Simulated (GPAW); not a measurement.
# A resonance of the Se K edge of MgSe (Fm-3m) against bond length

The cell was scaled uniformly, with the atoms at fixed fractional places, and the Se K spectrum of atom 1 (6 Mg at 2.73 Å (octahedral, site symmetry m-3m) at V × 1) was computed each time (GPAW, revPBE, full core hole (charged cell), 8-atom cell with 5.5 Å between holes, 4×4×4 k points, dipole transitions, Gaussian full width 2.33 eV up to 4 eV, rising linearly to 3.5 eV at 25 eV). One of the maxima over 12 eV that can be followed through the series is drawn at random; its energy counts from each run's own zero, the lowest empty level, and is refined by a parabola through three grid points.

| volume | nearest distance R (Å) | maximum (eV) |
| --- | --- | --- |
| V × 0.91 | 2.641 | 16.71 |
| V × 1 | 2.725 | ? |
| V × 1.06 | 2.779 | 15.44 |
| V × 1.09 | 2.805 | 15.25 |

The database entry behind the starting cell differs from later determinations by our own check (0.1 to 0.3 % short, probably kX units), so it need not match the best structure at ambient conditions.

Q: A scattering resonance should follow E = a + b/R². Fit this to the given rows and predict the maximum at V × 1.

With x = 1/R²: 0.14337, 0.12949 and 0.12710 Å⁻², mean 0.13332; the mean of E is 15.800 eV. Σ(x − x̄)(E − Ē) = 0.01395 and Σ(x − x̄)² = 0.0001544, so b = 90.3 eV Å² and a = 15.800 − 90.3 × 0.13332 = 3.76 eV. The line passes the given rows within 0.01 eV. At R = 2.725 Å, x = 0.13467 and E = 15.92 eV. The run gives 15.86 eV: the interpolation misses by +0.06 eV, against a total move of 1.46 eV over the series. The offset a shouldn't be read as the rule's energy origin: the zero itself moves with volume. Over so small a range of R any smooth trend fits this form. The script folds with a Gaussian, whereas the core hole's own line is a Lorentzian, so the onset is too steep and the first peak too high. The holes are only 5.5 Å apart, so the shape is probably not converged with cell size; no larger cell was run here.

Measured cost of this study's runs, whether or not they are used above (GPAW, revPBE, MgSe, cutoff 430 eV), all on 2 MPI ranks of Arm Neoverse V2, shared host:

| run | atoms | k-mesh | spectrum's k-mesh | empty bands | core hole | wall time |
| --- | --- | --- | --- | --- | --- | --- |
| SCF | 2 | 8×8×8 | – | – | – | 4.8 s |
| core-level spectrum | 8 | 4×4×4 | 4×4×4 | 99 | FCH | 62 s |
| core-level spectrum | 8 | 4×4×4 | 4×4×4 | 91 | FCH | 52 s |
| core-level spectrum | 8 | 3×3×3 | 4×4×4 | 105 | FCH | 55 s |
| core-level spectrum | 8 | 3×3×3 | 4×4×4 | 108 | FCH | 57 s |

[Hosts, paths, dates, database ids (printed as entryN), source tags and the programs' standing remarks are cut or masked in the printed files.]

[Lists of maxima count a maximum above −3 eV only where it reaches 4 % of the highest in the window and stands out from its surroundings by 2 % of it (1.5 % where it reaches 55 %); shoulders and weaker maxima are passed over, and of the rest the first, up to two pre-edge ones and the few strongest are named.]
